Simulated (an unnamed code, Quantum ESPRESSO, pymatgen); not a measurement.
**How much do settings and programs move the PBE cell of LiTaO3?**

The experiment: a structure determination of LiTaO3 (doi:10.1107/S010876819600777X, 1997; from the Crystallography Open Database) gives coordinates of symmetry R3c and, in the standard setting, a = 5.1540 Å, c = 13.7830 Å, at 293 K. Of 1 other database entry left by a screen for date, conditions and known doubts (one for each paper, copies merged, outliers from papers on other subjects dropped), 1 agrees within 0.3 % on the edges; its volume differs by less than 0.1 %. The calculations give a static lattice, without the thermal and zero-point expansion that the measured cell holds, so a cell somewhat smaller than measured can be the better one. Before PBE is judged against this, how far do numerical settings and the program move its result?

Program: the unnamed code. Level of theory: plane-wave DFT, scalar-relativistic, without spin-orbit coupling; levels PBE, program as each step says. Results are calculated unless marked as measured.

## Step 1: The structure

Symmetry: R3c, No. 161, trigonal system. Conventional cell: a = 5.154 Å, b = 5.154 Å, c = 13.783 Å, α = 90.00°, β = 90.00°, γ = 120.00°. Nearest to Li lie 6 O at 2.04 to 2.31 Å. Ta has 6 O at 1.91 to 2.07 Å nearest. O has 2 Ta at 1.91 to 2.07 Å and 2 Li at 2.04 to 2.31 Å nearest. Farther neighbours and most contacts between anions are not listed.

## Step 2: PBE, the base run

The work starts with PBE at the base settings of this series. The cutoff is 420 eV.

input.yaml reads:

```yaml
crystal:
  lattice:
    - [2.577, 1.4878316437, 4.5943333333]
    - [-2.577, 1.4878316437, 4.5943333333]
    - [0.0, -2.9756632874, 4.5943333333]
  atoms:
    - { symbol: Li, position: [0.2808, 0.2808, 0.2808] }
    - { symbol: Li, position: [0.7808, 0.7808, 0.7808] }
    - { symbol: Ta, position: [0.0009, 0.0009, 0.0009] }
    - { symbol: Ta, position: [0.5009, 0.5009, 0.5009] }
    - { symbol: O, position: [0.11927, 0.3637, 0.72643] }
    - { symbol: O, position: [0.72643, 0.11927, 0.3637] }
    - { symbol: O, position: [0.3637, 0.72643, 0.11927] }
    - { symbol: O, position: [0.22643, 0.8637, 0.61927] }
    - { symbol: O, position: [0.8637, 0.61927, 0.22643] }
    - { symbol: O, position: [0.61927, 0.22643, 0.8637] }
kpoints:
  mp_grid: { grid: [6, 6, 6] }
scf:
  occupations: { method: fermi_dirac, width: 0.05 }
hamiltonian:
  xc: pbe
  pseudopotentials: { kind: paw, paw: { folder: soft_1 } }
relax:
  f_tol: 0.01
  max_steps: 60
  cell: { stress_tol: 0.02 }
output:
  forces: true
  stress: true
  write_density: true
  write_potential: true
  elf: true
  volumetric_format: npy
```

Launch:

```bash
dft run input.yaml --threads 8 --pin off --max-ram 16384MiB --backend cpu --events-out ev --progress --plain --runs-dir out
```

Numbers of over 12 decimals in the logs are rounded to 6 here.

The program printed:

```text
Engine: dft, aarch64-unknown-linux-gnu
Pseudopotentials: kind: paw
Pseudopotential: Li, paw, valence charge 3, recommended cutoff 420 eV (normal), soft_1/Li.paw
Pseudopotential: Ta, paw, valence charge 13, recommended cutoff 420 eV (normal), soft_1/Ta.paw
Pseudopotential: O, paw, valence charge 6, recommended cutoff 420 eV (normal), soft_1/O.paw
Functional definition: PBE
  parameter kappa = 0.804
  parameter beta = 0.066725
  exchange = pbe_x(kappa = kappa, mu = beta*pi^2/3)
  correlation = pbe_c(beta = beta)
Crystal: 10 atoms, lattice volume = 105.692 Å³
Basis set: ecut = 420 eV, 2079 PW (Γ), exchange–correlation on 80×80×80 points (8 copies of the dense FFT grid, shifted against one another)
Bands: 44, of which v1, the nominal top of the filled ones, is band 34 counted from 1 (33 counted from 0)
Symmetry: 6 space group operations
Space group: R3c (ITA 161), of the structure as read, at distance tolerance 4.7e-5 Å
k-points: 32 of 216 (time reversal used)
Non-local potential: Li, projectors of the file, l = 0: 3, l = 1: 2, l = 2: 1
Non-local potential: Ta, projectors of the file, l = 0: 3, l = 1: 2, l = 2: 2, l = 3: 1
Non-local potential: O, projectors of the file, l = 0: 2, l = 1: 2, l = 2: 1
PAW form: soft (Blöchl's): semilocal exchange-correlation on the pseudo side does not see the compensation charge
PAW one-centre angular grid: Li, 110 points (default); XC on 96 Gauss nodes
PAW one-centre angular grid: Ta, 590 points (default); XC on 64 Gauss nodes
PAW one-centre angular grid: O, 110 points (default); XC on 64 Gauss nodes
Initial density: superposition of atomic densities (chi_scale 0.1, normalization cell, long waves kept (reshape's long-wave potential 0.00 eV rms))
Initial wavefunctions: pseudopotential atomic-orbital guess
Functional: x = pbe(κ = 0.804, μ = 0.219515), c = pbe(β = 0.066725)
SCF iter   1: F=—  HF=-23693.424291 eV  |F-HF|=—  |Δ(HF+E_count)|=         —  Δρ=7.11e-2  dr2=4.41e0  ethr=3.10e-3  ⟨swp⟩=6.4  Hψ=5717  notcnv=0  defer=1
preconditioner: auto → Resta (q_TF=auto, 2.535 Å⁻¹)  ε∞=4.8  [insulator: Δε(μ)=4.389 eV  Ē_g=12.867 eV  σ=0.050 eV  W_gap=1.00  n_scr=26 (ndim 8)  ℏωp=25.0 eV  f_vac=0.000  D(μ)=0.00/eV (n_scr^D=0)  ε∞_Penn≈4.8]
SCF iter   2: F=—  HF=-23692.787359 eV  |F-HF|=—  |Δ(HF+E_count)|=   6.37e-1  Δρ=3.51e-2  dr2=7.36e-1  ethr=3.10e-3  ⟨swp⟩=2.1  Hψ=2533  notcnv=0  defer=117
SCF iter   3: F=—  HF=-23692.765985 eV  |F-HF|=—  |Δ(HF+E_count)|=   2.14e-2  Δρ=1.64e-2  dr2=1.98e-1  ethr=1.08e-3  ⟨swp⟩=2.0  Hψ=1494  notcnv=0  defer=117
SCF iter   4: F=—  HF=-23692.789302 eV  |F-HF|=—  |Δ(HF+E_count)|=   2.33e-2  Δρ=2.44e-3  dr2=6.40e-3  ethr=2.92e-4  ⟨swp⟩=3.0  Hψ=2582  notcnv=0  defer=117
SCF iter   5: F=—  HF=-23692.793632 eV  |F-HF|=—  |Δ(HF+E_count)|=   4.33e-3  Δρ=4.62e-4  dr2=2.31e-4  ethr=9.42e-6  ⟨swp⟩=2.0  Hψ=1901  notcnv=0  defer=117
SCF iter   6: F=—  HF=-23692.793909 eV  |F-HF|=—  |Δ(HF+E_count)|=   2.77e-4  Δρ=1.09e-4  dr2=1.70e-5  ethr=3.39e-7  ⟨swp⟩=2.1  Hψ=2023  notcnv=0  defer=117
SCF iter   7: F=—  HF=-23692.793933 eV  |F-HF|=—  |Δ(HF+E_count)|=   2.40e-5  Δρ=2.36e-5  dr2=6.76e-7  ethr=2.49e-8  ⟨swp⟩=2.0  Hψ=2152  notcnv=0  defer=117
SCF iter   8: F=-23692.793934 eV  HF=-23692.793934 eV  |F-HF|=2.43e-8  |Δ(HF+E_count)|=   1.04e-6  Δρ=4.06e-6  dr2=1.57e-8  ethr=1.47e-10  ⟨swp⟩=8.8  Hψ=8706  notcnv=0
SCF 1 converged in 8 iterations: F = -23692.793934 eV  dr2 = 1.57e-8
  greatest PAW one-centre occupation: 1.000 electrons in one spin orbital (limit 2), on the Li atom at site 1 (counted from 0), in its partial waves of l = 0
relax step   1: F+E_penalty+E_count = -23692.79393411 eV  Δ(F+E_penalty+E_count) = +0.000e0 eV  max|allowed force component| = 2.056e-1 eV/Å  Δτ_max = 0.0000 Å  P = +5.070 GPa  Ω = 105.692 Å³  (8 SCF iters, dr2 threshold 1.00e-7 eV, accepted)
[... from here on, the SCF cycles and remarks between the steps are left out ...]
relax step   2: F+E_penalty+E_count = -23692.82510832 eV  Δ(F+E_penalty+E_count) = -3.117e-2 eV  max|allowed force component| = 4.322e-2 eV/Å  Δτ_max = 0.0138 Å  P = -0.280 GPa  Ω = 108.000 Å³  energy of the carried Pulay correction = -5.501e-3 eV  (6 SCF iters, dr2 threshold 1.00e-6 eV, accepted)
relax step   3: F+E_penalty+E_count = -23692.82605503 eV  Δ(F+E_penalty+E_count) = -9.467e-4 eV  max|allowed force component| = 2.347e-2 eV/Å  Δτ_max = 0.0028 Å  P = +0.028 GPa  Ω = 107.932 Å³  energy of the carried Pulay correction = -5.339e-3 eV  (4 SCF iters, dr2 threshold 7.22e-7 eV, accepted)
relax step   4: F+E_penalty+E_count = -23692.82621333 eV  Δ(F+E_penalty+E_count) = -1.583e-4 eV  max|allowed force component| = 1.629e-2 eV/Å  Δτ_max = 0.0043 Å  P = +0.090 GPa  Ω = 108.046 Å³  energy of the carried Pulay correction = -5.609e-3 eV  (5 SCF iters, dr2 threshold 3.44e-8 eV, accepted)
relax step   5: F+E_penalty+E_count = -23692.82607944 eV  Δ(F+E_penalty+E_count) = +1.339e-4 eV  max|allowed force component| = 7.434e-3 eV/Å  Δτ_max = 0.0043 Å  P = -0.012 GPa  Ω = 108.161 Å³  energy of the carried Pulay correction = -5.879e-3 eV  (5 SCF iters, dr2 threshold 3.35e-8 eV, accepted)
relax step   6: F+E_penalty+E_count = -23692.82537740 eV  Δ(F+E_penalty+E_count) = +7.020e-4 eV  max|allowed force component| = 6.408e-2 eV/Å  Δτ_max = 0.0038 Å  P = -0.297 GPa  Ω = 108.156 Å³  energy of the carried Pulay correction = -5.868e-3 eV  (6 SCF iters, dr2 threshold 2.41e-9 eV, rejected (line search))
relax step   7: F+E_penalty+E_count = -23692.82614480 eV  Δ(F+E_penalty+E_count) = -6.536e-5 eV  max|allowed force component| = 3.263e-3 eV/Å  Δτ_max = 0.0019 Å  P = -0.006 GPa  Ω = 108.146 Å³  energy of the carried Pulay correction = -5.844e-3 eV  (8 SCF iters, accepted)
relax step   8: F+E_penalty+E_count = -23692.83279063 eV  Δ(F+E_penalty+E_count) = -6.646e-3 eV  max|allowed force component| = 3.489e-3 eV/Å  Δτ_max = 0.0000 Å  P = +0.111 GPa  Ω = 108.146 Å³  stress off target by 1.40e-1 GPa  SCF on the basis re-selected at this cell (its energy is not comparable with the rows above)  (6 SCF iters)
relax step   9: F+E_penalty+E_count = -23692.83262596 eV  Δ(F+E_penalty+E_count) = +1.647e-4 eV  max|allowed force component| = 9.797e-4 eV/Å  Δτ_max = 0.0015 Å  P = -0.002 GPa  Ω = 108.231 Å³  energy of the carried Pulay correction = -2.003e-4 eV  (5 SCF iters, dr2 threshold 4.87e-8 eV, accepted)
relax step  10: F+E_penalty+E_count = -23692.83281566 eV  Δ(F+E_penalty+E_count) = -1.897e-4 eV  max|allowed force component| = 9.933e-4 eV/Å  Δτ_max = 0.0000 Å  P = -0.001 GPa  Ω = 108.231 Å³  stress off target by 2.22e-3 GPa  SCF on the basis re-selected at this cell (its energy is not comparable with the rows above)  (5 SCF iters)
basis re-selected at this cell: Δ(F+E_penalty+E_count) = -1.897e-4 eV, ΔP = +0.002 GPa vs the last step (what re-selecting the basis moved, of the pressure what is left beyond the Pulay correction that the steps carried, after the strain that the cell walked since its last selection, with what the two solves' SCF thresholds leave and, on support functions, any second-order correction that the steps lacked; it is no m [...]
SCF converged after 5 iterations
Free energy (F): -23692.832816 eV
Harris-Foulkes:  -23692.832816 eV  (|F-HF|=7.28e-12)
Internal energy: -23692.832816 eV  (E = F + TS)
E sigma→0 (E₀):  -23692.832816 eV
Fermi energy:    9.243404 eV
--- Per-component energies (eV) ---
  E_band       = -615.191431
  E_kinetic    = 1818.994635
  E_local      = -4048.061750  (includes V_loc(G=0)·N_el)
  E_nonlocal   = 256.873673
  E_hartree    = 1447.534783
  E_xc         = -1087.907196
  E_vxc        = -1035.600679  (∫ρ·V_xc dr)
  E_paw        = -17635.075271  (= ΣΔE_a)
  E_vpaw       = -502.472140  (= ΣTr[D̂ρ^β])
  E_aug_tail   = 0.005264  (compensation charges beyond the density's cutoff)
  E_ewald      = -4445.196953
  E_smearing   = -0.000000  (= −TS)
  E_closure    = 0.000000  (closes the sum)
  Σ components = -23692.832816   (vs F -23692.832816, Δ=0.00e0)
--- Forces (eV/Å), atoms counted from 1 ---
  atom   1  Li    -0.00000000    -0.00000000    -0.00010786
  atom   2  Li     0.00000000    -0.00000000    -0.00010786
  atom   3  Ta     0.00000000     0.00000000     0.00099330
  atom   4  Ta    -0.00000000     0.00000000     0.00099330
  atom   5  O      0.00046124    -0.00019476    -0.00029507
  atom   6  O     -0.00006195     0.00049683    -0.00029507
  atom   7  O     -0.00039929    -0.00030207    -0.00029507
  atom   8  O      0.00039929    -0.00030207    -0.00029507
  atom   9  O     -0.00046124    -0.00019476    -0.00029507
  atom  10  O      0.00006195     0.00049683    -0.00029507
  max |Σ_I F_I| component: 4.67e-7 eV/Å
--- Stress (GPa, compression-positive) ---
       -0.002152       0.000000      -0.000000
        0.000000      -0.002152      -0.000000
       -0.000000       0.000000       0.002220
  P = ⅓ Tr σ = -0.0007 GPa (-0.007 kbar)
--- Band table (eV; the first three rows and the last of 32) ---
  k-point 0: bands = [... 30 lower, 6.8421, 6.9385, 7.3004, 7.3004, 11.1167, 11.1167, 11.4514, 13.1114, ... 6 higher]
  k-point 1: bands = [... 30 lower, 6.9371, 7.0007, 7.1798, 7.2396, 11.2514, 11.2694, 11.5934, 13.1325, ... 6 higher]
  k-point 2: bands = [... 30 lower, 6.9064, 6.9930, 7.1089, 7.2155, 11.5425, 11.6714, 12.0892, 12.8082, ... 6 higher]
  k-point 31: bands = [... 30 lower, 7.0282, 7.0282, 7.0282, 7.0282, 12.4641, 12.4641, 12.7296, 12.7296, ... 6 higher]
--- Relaxed structure (8 steps of the walk, 7 accepted, 2 SCFs on fresh bases) ---
  F+E_penalty+E_count = -23692.83281566 eV   max|allowed force component| = 9.933e-4 eV/Å   (the final SCF, on the basis selected at the relaxed cell)
  cell:  # Å, volume = 108.2306 Å³
    - [2.595434, 1.498475, 4.638094]
    - [-2.595434, 1.498475, 4.638094]
    - [5.671424986299316e-18, -2.996949, 4.638094]
  atoms:
    - { symbol: Li, position: [0.282301, 0.282301, 0.282301] }
    - { symbol: Li, position: [0.782301, 0.782301, 0.782301] }
    - { symbol: Ta, position: [0.000232766, 0.000232766, 0.000232766] }
    - { symbol: Ta, position: [0.500233, 0.500233, 0.500233] }
    - { symbol: O, position: [0.119135, 0.362483, 0.726948] }
    - { symbol: O, position: [0.726948, 0.119135, 0.362483] }
    - { symbol: O, position: [0.362483, 0.726948, 0.119135] }
    - { symbol: O, position: [0.226948, 0.862483, 0.619135] }
    - { symbol: O, position: [0.862483, 0.619135, 0.226948] }
    - { symbol: O, position: [0.619135, 0.226948, 0.862483] }
```

It took 22 s on 8 threads of Arm Neoverse V1, shared host; peak memory 0.58 GiB; 2.7 min of CPU time.

The steps of the relaxation:

| step | energy less that of the first step (eV) | largest force component (eV/Å) | pressure (GPa) | volume (Å³) |
| --- | --- | --- | --- | --- |
| 1 | 0.0000 | 0.2056 | 5.07 | 105.69 |
| 2 | -0.0312 | 0.0432 | -0.28 | 108.00 |
| 3 | -0.0321 | 0.0235 | 0.03 | 107.93 |
| 4 | -0.0323 | 0.0163 | 0.09 | 108.05 |
| 5 | -0.0321 | 0.0074 | -0.01 | 108.16 |
| 6 | -0.0314 | 0.0641 | -0.30 | 108.16 |
| 7 | -0.0322 | 0.0033 | -0.01 | 108.15 |
| 8* | -0.0389 | 0.0035 | 0.11 | 108.15 |
| 9 | -0.0387 | 0.0010 | 0.00 | 108.23 |
| 10* | -0.0389 | 0.0010 | 0.00 | 108.23 |

Relaxation steps marked * repeat the geometry before them on a plane-wave basis chosen anew for their cell, so energy and pressure can jump there. Relaxation step 6 was tried and not accepted.

Forces are held to the 6 operations that the run works with; a distortion that breaks them can't arise in this run.

| conventional cell, symmetrised | before | after | change |
| --- | --- | --- | --- |
| a (Å) | 5.154 | 5.191 | +0.7 % |
| b (Å) | 5.154 | 5.191 | +0.7 % |
| c (Å) | 13.783 | 13.914 | +1.0 % |
| volume (Å³/atom) | 10.57 | 10.82 | +2.4 % |

The atoms that moved most (Å, as changes of fractional coordinates times the final cell):

| atom | dx | dy | dz | length |
| --- | --- | --- | --- | --- |
| Li2 | 0.000 | 0.000 | 0.021 | 0.021 |
| Li1 | 0.000 | 0.000 | 0.021 | 0.021 |
| Ta3 | 0.000 | 0.000 | -0.009 | 0.009 |
| Ta4 | 0.000 | 0.000 | -0.009 | 0.009 |
| O9 | -0.003 | -0.004 | -0.004 | 0.006 |
| O7 | -0.005 | -0.001 | -0.004 | 0.006 |
| O8 | 0.005 | -0.001 | -0.004 | 0.006 |
| O5 | 0.003 | -0.004 | -0.004 | 0.006 |

Final coordinates:

```xyz
10
Lattice="2.5954 1.4985 4.6381 -2.5954 1.4985 4.6381 0.0000 -2.9969 4.6381" Properties=species:S:1:pos:R:3 pbc="T T T"
Li    0.0000    0.0000    3.9280
Li    0.0000    0.0000   10.8851
Ta    0.0000    0.0000    0.0032
Ta    0.0000    0.0000    6.9604
O    -0.6316   -1.4569    5.6054
O     1.5775    0.1815    5.6054
O    -0.9459    1.2754    5.6054
O    -1.6495   -0.2230    7.9245
O     0.6316    1.5400    7.9245
O     1.0179   -1.3170    7.9245
```

Conventional cell: a = 5.1909 Å (+0.72 %), c = 13.9143 Å (+0.95 %); volume 10.823 Å³ an atom.

PBE: volume error +2.4 %.

## Step 3: PBE, cutoff 600 eV

This run takes the base input with another plane-wave cutoff. Stress converges more slowly with the basis than energy does, so cells feel a low cutoff first.

input.yaml, as its differences from that of step 2:

```diff
@@ -30,5 +30,3 @@
   stress: true
-  write_density: true
-  write_potential: true
-  elf: true
-  volumetric_format: npy
+basis:
+  ecutwfc: 600
```

The program printed:

```text
[...]
Crystal: 10 atoms, lattice volume = 105.692 Å³
Basis set: ecut = 600 eV, 3547 PW (Γ), exchange–correlation on 90×90×90 points (8 copies of the dense FFT grid, shifted against one another)
Bands: 44, of which v1, the nominal top of the filled ones, is band 34 counted from 1 (33 counted from 0)
Symmetry: 6 space group operations
[...]
- { symbol: Ta, position: [0.000241922, 0.000241922, 0.000241922] }
    - { symbol: Ta, position: [0.500242, 0.500242, 0.500242] }
    - { symbol: O, position: [0.119213, 0.362424, 0.727012] }
    - { symbol: O, position: [0.727012, 0.119213, 0.362424] }
    - { symbol: O, position: [0.362424, 0.727012, 0.119213] }
    - { symbol: O, position: [0.227012, 0.862424, 0.619213] }
    - { symbol: O, position: [0.862424, 0.619213, 0.227012] }
    - { symbol: O, position: [0.619213, 0.227012, 0.862424] }
[key lines of the parts left out:]
SCF converged after 5 iterations
Free energy (F): -23692.854378 eV
Fermi energy:    9.241264 eV
P = ⅓ Tr σ = -0.0172 GPa (-0.172 kbar)
```

It took 20 s on 8 threads; peak memory 0.73 GiB; 2.5 min of CPU time.

Conventional cell: a = 5.1913 Å (+0.72 %), c = 13.9143 Å (+0.95 %); volume 10.825 Å³ an atom.

PBE, cutoff 600 eV: volume error +2.4 %, against +2.4 % for PBE; the edges move by 0.01 % at most.

## Step 4: PBE, k-mesh 8×8×8

This run takes the base input with another k-mesh, to see whether the cell has converged in Brillouin-zone sampling.

input.yaml, as its differences from that of step 3:

```diff
@@ -17,3 +17,3 @@
 kpoints:
-  mp_grid: { grid: [6, 6, 6] }
+  mp_grid: { grid: [8, 8, 8] }
 scf:
@@ -30,3 +30 @@
   stress: true
-basis:
-  ecutwfc: 600
```

The program printed:

```text
[...]
Crystal: 10 atoms, lattice volume = 105.692 Å³
Basis set: ecut = 420 eV, 2079 PW (Γ), exchange–correlation on 80×80×80 points (8 copies of the dense FFT grid, shifted against one another)
Bands: 44, of which v1, the nominal top of the filled ones, is band 34 counted from 1 (33 counted from 0)
Symmetry: 6 space group operations
[...]
- { symbol: Ta, position: [0.000232754, 0.000232754, 0.000232754] }
    - { symbol: Ta, position: [0.500233, 0.500233, 0.500233] }
    - { symbol: O, position: [0.119136, 0.362482, 0.726948] }
    - { symbol: O, position: [0.726948, 0.119136, 0.362482] }
    - { symbol: O, position: [0.362482, 0.726948, 0.119136] }
    - { symbol: O, position: [0.226948, 0.862482, 0.619136] }
    - { symbol: O, position: [0.862482, 0.619136, 0.226948] }
    - { symbol: O, position: [0.619136, 0.226948, 0.862482] }
[key lines of the parts left out:]
SCF converged after 5 iterations
Free energy (F): -23692.832978 eV
Fermi energy:    9.246906 eV
P = ⅓ Tr σ = -0.0007 GPa (-0.007 kbar)
```

Wall time 39 s (8 threads); peak memory 0.64 GiB.

Conventional cell: a = 5.1909 Å (+0.72 %), c = 13.9143 Å (+0.95 %); volume 10.823 Å³ an atom.

PBE, k-mesh 8×8×8: volume error +2.4 %, against +2.4 % for PBE; the edges move by 0.00 % at most.

## Step 5: PBE, norm-conserving

Norm-conserving potentials replace PAW as a check on the core treatment; they need a much higher cutoff.

input.yaml, as its differences from that of step 4:

```diff
@@ -17,3 +17,3 @@
 kpoints:
-  mp_grid: { grid: [8, 8, 8] }
+  mp_grid: { grid: [6, 6, 6] }
 scf:
@@ -22,3 +22,3 @@
   xc: pbe
-  pseudopotentials: { kind: paw, paw: { folder: soft_1 } }
+  pseudopotentials: { kind: nc }
 relax:
```

The program printed:

```text
[...]
Crystal: 10 atoms, lattice volume = 105.692 Å³
Basis set: ecut = 1240 eV, 10527 PW (Γ), exchange–correlation on 128×128×128 points (8 copies of the dense FFT grid, shifted against one another)
Bands: 58, of which v1, the nominal top of the filled ones, is band 48 counted from 1 (47 counted from 0)
Symmetry: 6 space group operations
[...]
- { symbol: Ta, position: [0.000344801, 0.000344801, 0.000344801] }
    - { symbol: Ta, position: [0.500345, 0.500345, 0.500345] }
    - { symbol: O, position: [0.118834, 0.362728, 0.726723] }
    - { symbol: O, position: [0.726723, 0.118834, 0.362728] }
    - { symbol: O, position: [0.362728, 0.726723, 0.118834] }
    - { symbol: O, position: [0.226723, 0.862728, 0.618834] }
    - { symbol: O, position: [0.862728, 0.618834, 0.226723] }
    - { symbol: O, position: [0.618834, 0.226723, 0.862728] }
[key lines of the parts left out:]
SCF converged after 7 iterations
Free energy (F): -19325.397108 eV
Fermi energy:    11.958165 eV
P = ⅓ Tr σ = -0.0127 GPa (-0.127 kbar)
```

Elapsed: 2 min, on 8 threads; peak memory 1.6 GiB; 15 min of CPU time.

Conventional cell: a = 5.1915 Å (+0.73 %), c = 13.9261 Å (+1.04 %); volume 10.835 Å³ an atom.

PBE, norm-conserving: volume error +2.5 %, against +2.4 % for PBE; the edges move by 0.08 % at most.

(Continued in part 2 of 2.)

[Logs are printed without paths, hosts, clocks, repeated set-up lines and the standing remarks that a program may print on its own settings, such as how far it seeks lower states.]

[Hosts, paths, dates, database ids (printed as entryN), source tags and the programs' standing remarks are cut or masked in the printed files.]

[Quantum ESPRESSO's closing line is left out.]

[This study's Quantum ESPRESSO runs used version 7.5.]
